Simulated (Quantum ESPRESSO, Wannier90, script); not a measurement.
# TB2J couplings of NiS against self-consistent energies, part 2 of 2

How well do couplings taken about one state of NiS predict the energy of another order?

Quantum ESPRESSO, Wannier90 and TB2J; PBE with U = 6 eV on Ni, plane waves, collinear spins.

So far. Step 2 (Collinear state): The run ends ferromagnetic, in the typed pattern. Step 7 (Couplings by TB2J, mesh 9×9×5): A run on the coarser mesh 5×5×3 gave -15.1 meV for the first shell, so the couplings aren't converged in the mesh.

## 8. Order with parallel moments ++

Level of this step: PBE+U plane-wave DFT, collinear spins, PseudoDojo norm-conserving scalar-relativistic potentials (Quantum ESPRESSO).

Each order is converged on its own, with no rigid moments, to test what the couplings predict.

Contents of order.in:

```
&control
  calculation = 'scf', prefix = 'w', outdir = './tmp', pseudo_dir = './pseudo'
/
&system
  ibrav = 0, nat = 4, ntyp = 2
  ecutwfc = 83
  occupations = 'smearing', smearing = 'fd', degauss = 0.003675
  nspin = 2
  starting_magnetization(1) = 0.167
/
&electrons
  conv_thr = 1e-07, mixing_beta = 0.25, mixing_mode = 'local-TF', electron_maxstep = 100
/
CELL_PARAMETERS angstrom
 3.44560000 0.00000000 0.00000000
 -1.72280000 2.98397713 0.00000000
 0.00000000 0.00000000 5.40500000
ATOMIC_SPECIES
 Ni 1.0 Ni.upf
 S 1.0 S.upf
ATOMIC_POSITIONS crystal
 Ni 0.00000000 0.00000000 0.00000000
 Ni 0.00000000 0.00000000 0.50000000
 S 0.33333333 0.66666667 0.27500000
 S 0.66666667 0.33333333 0.77500000
K_POINTS automatic
 10 10 6 0 0 0
HUBBARD ortho-atomic
 U Ni-3d 6.0
```

Launch:

```sh
> OMP_NUM_THREADS=1 mpirun -n 4 pw.x -nk 4 -in order.in > order.out
```

The program printed:

```text
[excerpt: banner, timings and solver notes left out]
[banner, memory and clock lines left out]
     bravais-lattice index     =            0
     lattice parameter (alat)  =       6.5112  a.u.
     unit-cell volume          =     375.0185 (a.u.)^3
     number of atoms/cell      =            4
     number of atomic types    =            2
     number of electrons       =        48.00
[...]
ewald contribution        =    -409.02215432 Ry
     Hubbard energy            =       0.19128443 Ry
     total magnetization       =     3.98 Bohr mag/cell
     absolute magnetization    =     3.99 Bohr mag/cell
     convergence has been achieved in  21 iterations
     XML data file, charge density, pseudopotentials, collected wavefunctions
                                        0.00s GPU  (    1923 calls)
     Hubbard U routines
     Hubbard U routines
[key lines of the parts left out:]
!    total energy              =    -715.05122115 Ry
the Fermi energy is    12.8176 ev
```

The job ended after 2.3 min (4 MPI ranks of Arm Neoverse V1, shared host; 9 min of CPU time).

The typed signs were kept, and the largest moment is 1.56 μB.

## 9. Order antiferro +−

The next order is run with the same settings on a mesh of roughly like spacing.

Edit order.in of step 8 so:

```diff
@@ -4,3 +4,3 @@
 &system
-  ibrav = 0, nat = 4, ntyp = 2
+  ibrav = 0, nat = 4, ntyp = 3
   ecutwfc = 83
@@ -9,2 +9,3 @@
   starting_magnetization(1) = 0.167
+  starting_magnetization(2) = -0.167
 /
@@ -18,7 +19,8 @@
 ATOMIC_SPECIES
- Ni 1.0 Ni.upf
+ Ni1 1.0 Ni.upf
+ Ni2 1.0 Ni.upf
  S 1.0 S.upf
 ATOMIC_POSITIONS crystal
- Ni 0.00000000 0.00000000 0.00000000
- Ni 0.00000000 0.00000000 0.50000000
+ Ni1 0.00000000 0.00000000 0.00000000
+ Ni2 0.00000000 0.00000000 0.50000000
  S 0.33333333 0.66666667 0.27500000
@@ -28,2 +30,3 @@
 HUBBARD ortho-atomic
- U Ni-3d 6.0
+ U Ni1-3d 6.0
+ U Ni2-3d 6.0
```

The program printed:

```text
[excerpt: banner, timings and solver notes left out]
[banner, memory and clock lines left out]
     bravais-lattice index     =            0
     lattice parameter (alat)  =       6.5112  a.u.
     unit-cell volume          =     375.0185 (a.u.)^3
     number of atoms/cell      =            4
     number of atomic types    =            3
     number of electrons       =        48.00
[...]
ewald contribution        =    -409.02215432 Ry
     Hubbard energy            =       0.22444014 Ry
     total magnetization       =     0.00 Bohr mag/cell
     absolute magnetization    =     3.15 Bohr mag/cell
     convergence has been achieved in  14 iterations
     XML data file, charge density, pseudopotentials, collected wavefunctions
                                        0.00s GPU  (    1756 calls)
     Hubbard U routines
     Hubbard U routines
[key lines of the parts left out:]
!    total energy              =    -715.08600400 Ry
the Fermi energy is    12.8914 ev
```

Run time: 1.8 min. Hardware: 4 MPI ranks; 7.1 min of CPU time.

The typed signs were kept, and the largest moment is 1.38 μB.

## 10. Order antiferro q=(0,1/2,0) +−−+

The next order is run with the same settings on a mesh of roughly like spacing.

Edit order.in of step 9 so:

```diff
@@ -4,3 +4,3 @@
 &system
-  ibrav = 0, nat = 4, ntyp = 3
+  ibrav = 0, nat = 8, ntyp = 3
   ecutwfc = 83
@@ -16,3 +16,3 @@
  3.44560000 0.00000000 0.00000000
- -1.72280000 2.98397713 0.00000000
+ -3.44560000 5.96795426 0.00000000
  0.00000000 0.00000000 5.40500000
@@ -24,7 +24,11 @@
  Ni1 0.00000000 0.00000000 0.00000000
+ Ni2 0.00000000 0.50000000 0.00000000
  Ni2 0.00000000 0.00000000 0.50000000
- S 0.33333333 0.66666667 0.27500000
- S 0.66666667 0.33333333 0.77500000
+ Ni1 0.00000000 0.50000000 0.50000000
+ S 0.33333333 0.33333333 0.27500000
+ S 0.33333333 0.83333333 0.27500000
+ S 0.66666667 0.16666667 0.77500000
+ S 0.66666667 0.66666667 0.77500000
 K_POINTS automatic
- 10 10 6 0 0 0
+ 10 5 6 0 0 0
 HUBBARD ortho-atomic
```

The program printed:

```text
[excerpt: banner, timings and solver notes left out]
[banner, memory and clock lines left out]
     bravais-lattice index     =            0
     lattice parameter (alat)  =       6.5112  a.u.
     unit-cell volume          =     750.0369 (a.u.)^3
     number of atoms/cell      =            8
     number of atomic types    =            3
     number of electrons       =        96.00
[...]
ewald contribution        =    -818.04430863 Ry
     Hubbard energy            =       0.42071202 Ry
     total magnetization       =     0.00 Bohr mag/cell
     absolute magnetization    =     6.51 Bohr mag/cell
     convergence has been achieved in  19 iterations
     XML data file, charge density, pseudopotentials, collected wavefunctions
                                        0.00s GPU  (    2349 calls)
     Hubbard U routines
     Hubbard U routines
[key lines of the parts left out:]
!    total energy              =   -1430.14195611 Ry
the Fermi energy is    12.7714 ev
```

Elapsed: 12 min, on 4 MPI ranks.

The typed signs were kept, and the largest moment is 1.46 μB.

## 11. Prediction against energy

With E = −Σ J e·e over ordered pairs, the couplings give each order's energy by summing J times the product of the signs. Wavevectors q are fractions of the reciprocal vectors of the primitive cell. Both columns are counted from the first order, in meV a magnetic atom.

```csv
order,largest moment (μB),self-consistent,from the couplings
ferro ++,1.56,0.0,0.0
antiferro +−,1.38,-236.6,-156.5
"antiferro q=(0,1/2,0) +−−+",1.46,-134.4,-67.8
```

## 12. What came out

| Quantity | Value |
| --- | --- |
| energy of antiferro +− above the first order | -236.6 meV self-consistent, -156.5 meV from the couplings |
| energy of antiferro q=(0,1/2,0) +−−+ above the first order | -134.4 meV self-consistent, -67.8 meV from the couplings |

For antiferro +− the couplings predict -156.5 meV and the self-consistent runs give -236.6 meV, a ratio of 0.66. The moment changes from 1.56 to 1.38 μB, so the two orders aren't linked by a rigid rotation alone. For antiferro q=(0,1/2,0) +−−+ the couplings predict -67.8 meV and the self-consistent runs give -134.4 meV, a ratio of 0.50. Of the orders run, antiferro +− lies lowest. The couplings aren't converged in the mesh, so the ratios are rough. The couplings reach to 7.4 Å, describe small rotations about one state, and rest on the on-site splitting alone; TB2J also has known faults with misplaced Wannier centres. Other orders than these were not tried.

[Logs and program files are shortened in this print: banners, set-up blocks, solver, clock and traceback lines can be left out without a mark of their own.]

[Logs are printed without paths, hosts, clocks, repeated set-up lines and the standing remarks that a program may print on its own settings, such as how far it seeks lower states.]

[Hosts, paths, dates, database ids (printed as entryN), source tags and the programs' standing remarks are cut or masked in the printed files.]

[Where a cell is said to come from a database of computed structures, the database is the Materials Project.]

[Lattice constants of own cells that a recipe calls measured were typed without a cited source.]

[This study's Quantum ESPRESSO runs used version 7.5.]
